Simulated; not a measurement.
# Monolayer H-WS2: surface electronic structure, part 2 of 4

How far below the vacuum do the levels of monolayer H-WS2 lie, and where along the normal do they sit?

What experiments report for this system:
- Spin–orbit splitting, valence band splitting at K: 0.42 eV (k-resolved PEEM (microARPES), EDC fits; transferred single layer on hBN flake, annealed in UHV). “Imaging microscopic electronic contrasts at the interface of single-layer WS2 with oxide and boron nitride substrates”, 2019, arxiv:1903.10400.
- Band energy, valence band maximum at K above the local valence band maximum at Gamma: 0.2 eV (k-resolved PEEM (microARPES), EDC fits; transferred single layer; same offset found on SiO2, TiO2 and hBN; one value quoted for all three substrates (hBN, SiO2, TiO2); bands strongly broadened on the oxides). “Imaging microscopic electronic contrasts at the interface of single-layer WS2 with oxide and boron nitride substrates”, 2019, arxiv:1903.10400.
- Spin–orbit splitting, valence band splitting at K (approximate): 430 meV (ARPES; single layer exfoliated in UHV onto Au(111); Monolayer flake on Au(111), not freestanding; splitting read approximately from the ARPES spectra; measurement temperature not shown). “In Situ Exfoliation Method of Large‐Area 2D Materials”, 2023, pmc:10401183.

DFT, r2SCAN, plane-wave PAW, default files, scalar-relativistic (the session's first sound run).

So far, gap on the k-mesh (eV): step 2 (the crystal that the slab is cut from) 1.43; step 3 (relaxation) 1.87.

**4. Bands by layer**

The main run: bands along the zone's path, the projected DOS and the planar potential.

Input file input.yaml:

```yaml
crystal:
  lattice:
    - [3.1829541698, 0.0, 0.0]
    - [-1.5914770849, 2.7565191702, 0.0]
    - [0.0, 0.0, 18.1191469069]
  atoms:
    - { symbol: S, position: [0.3333333331, 0.6666666669, 0.5859391334] }
    - { symbol: W, position: [-2.0e-10, 2.0e-10, 0.499995457] }
    - { symbol: S, position: [0.3333333331, 0.6666666669, 0.4140517806] }
kpoints:
  mp_grid: { grid: [12, 12, 1] }
scf:
  occupations: { method: fermi_dirac, width: 0.02 }
  n_extra_bands: 8
hamiltonian:
  xc: r2scan
  pseudopotentials: { kind: paw }
output:
  forces: true
  write_potential: true
  volumetric_format: []
  efg: { contact_densities: true }
  dos:
    projected: true
    de: 0.05
    e_range: [-30, 12]
    method: { smearing: { sigma: 0.12, scheme: gaussian } }
  eigenstates:
    kpoints:
      - [0.33333333, 0.33333333, 0.0]
      - [0.31666667, 0.31666667, 0.0]
      - [0.3, 0.3, 0.0]
      - [0.28333333, 0.28333333, 0.0]
      - [0.26666667, 0.26666667, 0.0]
      - [0.25, 0.25, 0.0]
      # [... 40 more points ...]
      - [0.36666667, 0.26666667, 0.0]
      - [0.35, 0.3, 0.0]
    e_range: [-8.0, 6.0]
    unfold:
      supercell_matrix: [[1, 0, 0], [0, 1, 0], [0, 0, 1]]
      layers:
        axis: 3
        edges: [0.193166, 0.435442, 0.456957, 0.543043, 0.564558, 0.806834]
```

Launch:

```
> dft run input.yaml --threads 2 --pin off --max-ram 4096MiB --backend cpu --events-out ev --progress --plain --runs-dir out
```

Numbers of over 12 decimals in the logs are rounded to 6 here.

The log of the run:

```text
[...]
Crystal: 3 atoms, lattice volume = 158.975 Å³
Basis set: ecut = 500 eV, 4057 PW (Γ), exchange–correlation on 96×96×540 points (64 copies of the dense FFT grid, shifted against one another)
Bands: 21, of which v1, the nominal top of the filled ones, is band 13 counted from 1 (12 counted from 0)
Symmetry: 12 space group operations
[...]
k-points: 19 of 144 (time reversal used)
[...]
SCF iter   1: F=—  HF=-12211.542095 eV  |F-HF|=—  |Δ(HF+E_count)|=         —  Δρ=4.82e-3  dr2=3.58e-2  dr2_τ=8.54e-2  ethr=1.77e-3  ⟨swp⟩=9.5  Hψ=2843  notcnv=0  defer=1
[...]
SCF iter   7: F=-12211.613682 eV  HF=-12211.613681 eV  |F-HF|=2.84e-8  |Δ(HF+E_count)|=   2.43e-6  Δρ=4.31e-6  dr2=2.25e-8  dr2_τ=2.38e-9  ethr=3.85e-10  ⟨swp⟩=21.7  Hψ=4006  notcnv=0
SCF 1 converged in 7 iterations: F = -12211.613682 eV  dr2 = 2.25e-8
[...]
SCF converged after 7 iterations
Free energy (F): -12211.613682 eV
[...]
Internal energy: -12211.613682 eV  (E = F + TS)
E sigma→0 (E₀):  -12211.613682 eV
Fermi energy:    0.672437 eV
[...]
--- Forces (eV/Å), atoms counted from 1 ---
  atom   1  S      0.00000000    -0.00000000     0.02670133
  atom   2  W      0.00000000     0.00000000     0.00000000
  atom   3  S      0.00000000    -0.00000000    -0.02670133
  max |Σ_I F_I| component: 9.25e-18 eV/Å
[...]
atom   1  S  V_zz =    -5.101107   η = 0.0000   by run symmetry: allowed
            electrostatic potential = -1625.260460 V   contact ρ = 19740.521750 e/Å³
  atom   2  W  V_zz =   -18.112687   η = 0.0000   by run symmetry: allowed
            electrostatic potential = -14793.017342 V   contact ρ = 8817941.801123 e/Å³
  atom   3  S  V_zz =    -5.101107   η = 0.0000   by run symmetry: allowed
            electrostatic potential = -1625.260460 V   contact ρ = 19740.521750 e/Å³
--- Band table (eV; the first three rows and the last of 19) ---
  k-point 0: bands = [... 9 lower, -2.4807, -2.0689, -2.0689, -0.2592, 2.7984, 2.7984, 2.9630, 2.9630, ... 4 higher]
  k-point 1: bands = [... 9 lower, -2.9391, -2.2529, -1.8142, -0.3284, 2.6992, 2.7202, 2.8553, 3.0204, ... 4 higher]
  k-point 2: bands = [... 9 lower, -2.9253, -2.6843, -1.7709, -0.6211, 2.3096, 2.6212, 2.7708, 3.5340, ... 4 higher]
  k-point 18: bands = [... 9 lower, -4.3700, -3.6820, -2.7704, -0.3013, 1.6107, 3.3429, 4.0258, 5.6189, ... 4 higher]
```

It took 26 s on 2 threads of Arm Neoverse V1, shared host; peak memory 0.68 GiB; 50 s of CPU time.

Numbers from this step:

| Property | Result |
| --- | --- |
| free energy | -12211.6137 eV |
| Fermi energy | 0.6724 eV |
| share of occupied states in no projected shell | 0.013 of the occupied states in the window |

A(k,E), total over k along the path and E. Zero: valence-band maximum.

Ten even steps from '0' (0.0 eV⁻¹) to '9' (5.9 eV⁻¹), each cell a mean:
```
210000021000000002201322332023
135310001200000120131000013531
100344310159996322200233310001
000211346773336753555322322000
022123332000000012100000000220
200000000000000000000000000002
000000000000000000000000000000
000000000000000000000000000000
100000000002321000000000000001
122000002320001320000000002221
000232220000000002200023220000
000001333221012321023443100000
000221000024553101555100210000
222001332223331243100222253222
000011013454544412210000002000
323310233121112120022221222533
233232321200000212100001111132
222233111000000012233222223232
000022210000000000223310000000
221212220000000001100022222112
343221002100000121122000001443
000000000022322100001222232000
```
Columns: k along the path (Å⁻¹) from 0 to 3.11; rows upwards: E (eV) from -6.77 to 4.54.

A(k,E), top over k along the path and E. Zero: valence-band maximum.

Ten even steps from '0' (0.00 eV⁻¹) to '9' (1.60 eV⁻¹), each cell a mean:
```
100000021000000002201212221011
123210001200000120021000001321
100112110149995211100111000000
000100135663236753332100000000
000012221000000011000000000000
000000000000000000000000000000
000000000000000000000000000000
000000000000000000000000000000
000000000002220000000000000000
001000001210001220000000001100
000011110000000001100011110000
000002334321012331012343100000
000231000013442102555200310000
332001221213331132100233364332
000021002332223301200000002000
433310122110001120012211122644
233232320100000112100000111132
222233111000000002233222222232
000022200000000000223311000000
321211210000000000100022322113
343220002100000121121000001543
000000000022222100000222232000
```
Columns: k along the path (Å⁻¹) from 0 to 3.11; rows upwards: E (eV) from -6.77 to 4.54.

A(k,E), middle over k along the path and E. Zero: valence-band maximum.

Ten even steps from '_' (0.01 eV⁻¹) to '@' (2.13 eV⁻¹), each cell a mean:
```
++::__________::::________________::::....--------==::..==++
::++@@==::______..::__________..--__..--::______..--**%%==::
..__..##%%##==::__..++@@@@@@**--::--::__..==**##**--..____..
______--..::==**%%@@##------**%%**++##@@@@####**##++==______
__==++..--====--::______________..::..______________..**==__
++..____________________________________________________..++
____________________________________________________________
____________________________________________________________
--__________________..::----..__________________________..--
::==++..________----::______..----________________..==++==::
______--++==----__________________----____..--==----..______
____________............____....______--++==::..____________
______....__________..==++==--..____------..____..__________
......____..::------::::..::..::++==..____........::::......
________....__..--==****%%##**++..::::..____________..______
____..::____..::::..==::..::==::::____::::::..........::..__
::--::..::..::....::__________--::::..__________....____::::
::::::::----..::::______________..--::::--::::--::----::::::
________::::::..____________________::::....________________
......::..::::::__________________..::__________......____..
::::::..::..__..--::__________::--::..--..____________--::::
__________________..----==----..__________::..........______
```
Columns: k along the path (Å⁻¹) from 0 to 3.11; rows upwards: E (eV) from -6.77 to 4.54.

Peaks of A(k,E) at the labelled points: for each region the eleven nearest the zero at most, each over 6 % of that point's highest, and the highest may be left out; weight and spread sum the levels within three half widths or 0.3 eV, so near peaks share levels. Peaks of the spectral function, the first 40 of 78 rows:

| point | weight on | E (eV) | A (1/eV) | weight near the peak | rms spread of levels (eV) |
| --- | --- | --- | --- | --- | --- |
| K | total | -6.05 | 6.283 | 1 | 0 |
| K | total | -5.63 | 6.303 | 1 | 0 |
| K | total | -4.71 | 6.453 | 1 | 0 |
| K | total | -4.11 | 6.449 | 1 | 0 |
| K | total | -3.43 | 6.359 | 1 | 0 |
| K | total | -2.51 | 6.382 | 1 | 0 |
| K | total | -0.05 | 6.28 | 1 | 0 |
| K | total | 1.87 | 6.375 | 1 | 0 |
| K | total | 3.61 | 6.188 | 1 | 0 |
| K | total | 4.29 | 6.301 | 1 | 0 |
| K | top | -6.05 | 1.534 | 0.243 | 0 |
| K | top | -5.63 | 1.959 | 0.312 | 0 |
| K | top | -4.71 | 1.767 | 0.274 | 0 |
| K | top | -4.11 | 1.725 | 0.267 | 0 |
| K | top | -3.43 | 2.471 | 0.39 | 0 |
| K | top | -2.51 | 1.9 | 0.298 | 0 |
| K | top | -0.05 | 0.657 | 0.104 | 0 |
| K | top | 1.87 | 0.26 | 0.04 | 0 |
| K | top | 3.61 | 1.596 | 0.259 | 0 |
| K | top | 4.29 | 0.762 | 0.12 | 0 |
| K | middle | -6.05 | 1.739 | 0.279 | 0 |
| K | middle | -5.63 | 0.88 | 0.137 | 0 |
| K | middle | -4.71 | 1.711 | 0.265 | 0 |
| K | middle | -4.11 | 2.502 | 0.391 | 0 |
| K | middle | -3.43 | 0.436 | 0.066 | 0 |
| K | middle | -2.51 | 1.704 | 0.267 | 0 |
| K | middle | -0.05 | 4.574 | 0.729 | 0 |
| K | middle | 1.87 | 4.849 | 0.761 | 0 |
| K | middle | 3.61 | 2.619 | 0.421 | 0 |
| K | middle | 4.29 | 4.201 | 0.668 | 0 |
| Γ | total | -6.63 | 6.275 | 1 | 0 |
| Γ | total | -3.11 | 12.36 | 2 | 0 |
| Γ | total | -2.23 | 6.476 | 1 | 0 |
| Γ | total | -1.81 | 12.84 | 2 | 0 |
| Γ | total | -0.01 | 6.217 | 1 | 0 |
| Γ | total | 3.05 | 13.57 | 4 | 0.082 |
| Γ | total | 3.21 | 13.41 | 4 | 0.082 |
| Γ | top | -6.63 | 1.458 | 0.232 | 0 |
| Γ | top | -3.11 | 1.57 | 0.253 | 0 |
| Γ | top | -2.23 | 2.014 | 0.315 | 0 |

The DOS has structure finer than the step of the table below, so its rows give means over 1 eV, whole bins alone (the curve runs from -17.3 to 6.61 eV). Peaks (eV: height): total -13.1: 4.47, -4.6: 4.80, -3.7: 4.90, 2.9: 4.92; S 3p -4.6: 2.78, -3.7: 3.27, -2.1: 3.35, -1.5: 2.16; W 5d -3.7: 1.47, -1.0: 1.80, 2.9: 3.07, 3.4: 2.11; S 3s -13.1: 3.55; W 6p* 4.0: 0.226, 6.2: 1.19.

* holds the states left over by the projection beside any projected weight of its own. DOS against E, zero at the valence-band maximum; means over each step; values in states/eV/cell:

| E (eV) | total | S 3p | W 5d | S 3s | W 6p* | W 6s |
| --- | --- | --- | --- | --- | --- | --- |
| -16 | 0.0226 | 6.1e-4 | 3.1e-5 | 0.0128 | 2.1e-5 | 0.00914 |
| -15 | 0.469 | 0.0204 | 0.00592 | 0.286 | 0.00257 | 0.154 |
| -14 | 1.12 | 0.0475 | 0.0629 | 0.873 | 0.0126 | 0.118 |
| -13 | 2.39 | 0.0530 | 0.369 | 1.92 | 0.0168 | 0.0294 |
| -12 | 1.0e-5 | 0 | 0 | 8.1e-6 | 0 | 0 |
| -11 | 0 | 0 | 0 | 0 | 0 | 0 |
| -10 | 0 | 0 | 0 | 0 | 0 | 0 |
| -9 | 0 | 0 | 0 | 0 | 0 | 0 |
| -8 | 0 | 0 | 0 | 0 | 0 | 0 |
| -7 | 0.314 | 0.195 | 0.0636 | 0.0170 | 0.00606 | 0.0327 |
| -6 | 2.10 | 1.23 | 0.641 | 0.0671 | 0.0372 | 0.118 |
| -5 | 2.14 | 1.33 | 0.535 | 0.151 | 0.0442 | 0.0742 |
| -4 | 2.47 | 1.59 | 0.722 | 0.0863 | 0.0458 | 0.0264 |
| -3 | 1.81 | 1.09 | 0.655 | 0.0157 | 0.0404 | 0.00746 |
| -2 | 2.81 | 2.17 | 0.498 | 0.0722 | 0.0574 | 0.00625 |
| -1 | 1.85 | 0.739 | 1.02 | 0.0247 | 0.0542 | 0.0209 |
| 0 | 0.507 | 0.134 | 0.351 | 0.00747 | 0.0123 | 0.00287 |
| 1 | 0 | 0 | 0 | 0 | 0 | 0 |
| 2 | 0.832 | 0.271 | 0.497 | 0.00624 | 0.0377 | 0.0194 |
| 3 | 3.57 | 1.06 | 2.26 | 0.0622 | 0.143 | 0.0506 |
| 4 | 2.05 | 0.710 | 1.08 | 0.0758 | 0.169 | 0.0101 |
| 5 | 1.36 | 0.561 | 0.636 | 0.0656 | 0.0913 | 0.00980 |
| 6 | 1.07 | 0.116 | 0.131 | 0.0516 | 0.565 | 0.204 |

This run's widths, added to any smearing of the DOS itself: Gaussian 0.6 eV, Lorentzian 0.05 eV plus 0.03 an eV of depth. Table of intensity by binding energy, zero at the valence-band maximum; values in % of the maximum within 13 eV:

```
binding energy (eV)  100 eV  1486.7 eV  9251.7 eV
                 -1   0.798       1.03      0.823
                  0    14.2       29.6       24.9
                  1    52.0       93.1       76.9
                  2    96.7       69.8       43.8
                  3    62.4       67.8       49.8
                  4    71.1       71.2       52.4
                  5    61.2       59.2       45.4
                  6    60.8       64.9       51.7
                  7    11.1       10.7       8.87
                  8    1.66       1.83       1.58
                  9    1.10       1.37       1.27
                 10    1.17       1.63       1.61
                 11    1.91       2.88       2.94
                 12    6.25       9.96       10.2
                 13    62.8        101        104
                 14    34.9       52.8       57.8
                 15    12.2       18.4       23.2
                 16    2.87       4.35       5.39
                 17   0.978       1.47       1.67
```

Maxima picked by a test of local sharpness, so broad peaks and shoulders can be missing; peaks within 0.45 eV of a curve's cut are left out. Valence peaks, by row:

```csv
photon energy (eV),binding energy (eV),height (% of the maximum within 13 eV),main shell,its share (%)
100,13.27,73.04,S 3s,87.91
100,5.868,63,S 3p,74.89
100,4.568,83.12,S 3p,74.09
100,3.618,87.13,S 3p,77.63
100,2.118,100,S 3p,84.93
1487,13.27,115.7,S 3s,79.17
1487,5.818,67.78,W 5d,69.68
1487,4.568,83.06,W 5d,61.17
1487,3.618,88.47,W 5d,70.65
1487,2.268,80.04,W 5d,60.94
1487,0.8184,100,W 5d,89.96
9252,13.27,119.5,S 3s,80.8
9252,5.868,53.42,W 5d,77.29
9252,4.568,64.8,W 5d,68.76
9252,3.618,63.67,W 5d,86.1
9252,2.368,54.12,W 5d,81.82
9252,0.8184,83.97,W 5d,93.97
```

From the valence-band maximum. The planar mean, electrostatic potential by z:

```csv
z (Å),"planar mean, electrostatic potential (eV)"
0.0,5.91
0.5,5.91
1.0,5.91
1.5,5.91
2.0,5.91
2.5,5.91
3.0,5.91
3.5,5.91
4.0,5.91
4.5,5.90
5.0,5.89
5.5,5.82
6.0,5.47
6.5,3.70
7.0,-3.44
7.5,-7.73
8.0,-7.13
8.5,-10.6
9.0,-17.4
9.5,-12.8
10.0,-6.83
10.5,-7.92
11.0,-5.26
11.5,2.66
12.0,5.27
12.5,5.78
13.0,5.88
13.5,5.90
14.0,5.90
14.5,5.91
15.0,5.91
15.5,5.91
16.0,5.91
16.5,5.91
17.0,5.91
17.5,5.91
```

The intensity has structure finer than the step of the table below, so its rows give means over 1 eV, whole bins alone (the curve runs from -17.3 to 1.41 eV). Peaks (eV: height): S K-beta -2.1: 99.9; S K-beta, E along x -3.6: 95.3; S K-beta, E along y -3.6: 95.3; S K-beta, E along z -4.6: 101, -2.0: 135; S L2,3 -13.3: 99.7.

Shapes are the site's partial DOS without matrix elements, which overweights lines from ligand s bands. Intensity against emission energy less the core level's binding energy, zero at the valence-band maximum; means over each step; values in % of the unpolarised maximum:

```csv
emission energy less the core level's binding energy (eV),S K-beta,"S K-beta, E along x","S K-beta, E along y","S K-beta, E along z","S L2,3",W L-beta5
-16,0.757,0.641,0.641,0.988,4.25,12.1
-15,1.57,1.29,1.29,2.12,16.2,15.8
-14,2.74,2.35,2.35,3.51,49.8,19.7
-13,2.67,2.31,2.31,3.40,74.4,22.2
-12,1.41,1.32,1.32,1.58,9.80,22.7
-11,1.39,1.38,1.38,1.39,2.30,23.2
-10,1.83,1.88,1.88,1.75,1.09,25.7
-9,2.85,2.98,2.98,2.59,0.669,31.4
-8,5.75,6.21,6.21,4.82,0.517,41.3
-7,21.0,23.7,23.7,15.7,1.40,55.7
-6,54.7,60.5,60.5,43.0,3.51,72.2
-5,68.9,66.1,66.1,74.6,6.98,86.6
-4,81.0,81.5,81.5,79.8,5.27,96.3
-3,79.5,85.1,85.1,68.2,1.73,99.7
-2,92.6,77.0,77.0,124,3.41,97.1
-1,48.4,38.5,38.5,68.1,1.49,88.2
0,15.9,12.7,12.7,22.2,0.565,72.0
```

The spectra weight each projected shell by its atomic cross section (Dirac–Hartree–Slater) and angular factor, for linear light with the analyser at 54.7° from the polarisation. Broadening, on top of any smearing of the DOS itself: a Gaussian of 0.6 eV and a Lorentzian of 0.05 eV plus 0.03 times the binding energy (full widths), Fermi edge at 300 K. Each atom is damped by exp[−depth/(λ cos θ)], θ = 45° from the normal, λ from the universal curve. Curves are cut 10 eV under the photon energy, above any shell that the free atom's threshold puts out of reach, or at the lower edge of the window: 17.3 eV at 100 eV, 17.3 eV at 1486.7 eV and 17.3 eV at 9251.7 eV. A star in tables and legends marks shells that hold the states left over by the projection (1.3 % of the filled ones), a stand-in for orbitals that the files don't project on. Dipole terms alone, which is rough above 3 keV; no background, satellites or final-state effects.

How the area divides among the shells (%):

```
shell  100 eV  1486.7 eV  9251.7 eV
 S 3s    22.1       26.7       33.2
 S 3p    59.4       17.0        4.0
 W 6s     0.3        1.1        5.2
 W 5d    18.1       55.0       56.8
```

Cross sections used, in Mb an electron:

```csv
shell,100 eV,1486.7 eV,9251.7 eV
S 3s,0.12,9.8e-4,1.0e-5
S 3p,0.13,2.5e-4,5.0e-7
W 6s,0.0091,2.4e-4,9.4e-6
W 5d,0.074,0.0015,1.2e-5
```

Regions along c: top from 10.2 to 14.6 Å, middle from 8.3 to 9.8 Å.

States with weight above 0.08 nearest the zero at K of the zone, within the window kept, -6.8 to 4.6 eV (levels that the program groups as degenerate share a row):

| E (eV) | weight, total | weight, top | weight, middle |
| --- | --- | --- | --- |
| -6.04 | 1.00 | 0.24 | 0.28 |
| -5.62 | 1.00 | 0.31 | 0.14 |
| -4.71 | 1.00 | 0.27 | 0.27 |
| -4.11 | 1.00 | 0.27 | 0.39 |
| -3.42 | 1.00 | 0.39 | 0.07 |
| -2.51 | 1.00 | 0.30 | 0.27 |
| -0.04 | 1.00 | 0.10 | 0.73 |
| 1.87 | 1.00 | 0.04 | 0.76 |
| 3.60 | 1.00 | 0.26 | 0.42 |
| 4.29 | 1.00 | 0.12 | 0.67 |

States with weight above 0.08 nearest the zero at Γ of the zone, within the window kept, -6.8 to 4.6 eV (levels that the program groups as degenerate share a row):

```
E (eV)  weight, total  weight, top  weight, middle
 -6.63           1.00         0.23            0.47
 -3.10           2.00         0.25            1.19
 -2.22           1.00         0.32            0.16
 -1.81           2.00         0.41            0.73
  0.00           1.00         0.20            0.38
  3.06           2.00         0.48            0.74
  3.22           2.00         0.59            0.70
```

States with weight above 0.08 nearest the zero at M of the zone, within the window kept, -6.8 to 4.6 eV (levels that the program groups as degenerate share a row):

```csv
E (eV),"weight, total","weight, top","weight, middle"
-6.78,1.00,0.28,0.24
-5.37,1.00,0.34,0.14
-4.65,1.00,0.24,0.42
-3.66,1.00,0.22,0.34
-2.25,1.00,0.32,0.21
-1.45,1.00,0.33,0.16
-0.99,1.00,0.16,0.52
2.97,1.00,0.04,0.89
3.44,1.00,0.08,0.72
4.38,1.00,0.20,0.41
```

The largest force component on a free atom is 0.027 eV/Å, so the atoms are at rest for these settings too.

(Continued in part 3 of 4.)

[Logs are printed without paths, hosts, clocks, repeated set-up lines and the standing remarks that a program may print on its own settings, such as how far it seeks lower states.]

[Hosts, paths, dates, database ids (printed as entryN), source tags and the programs' standing remarks are cut or masked in the printed files.]

[Maps of the electrostatic potential energy from the program leave out the sawtooth potential of an applied field or a dipole correction, so their vacuum need not be flat; work functions include it.]
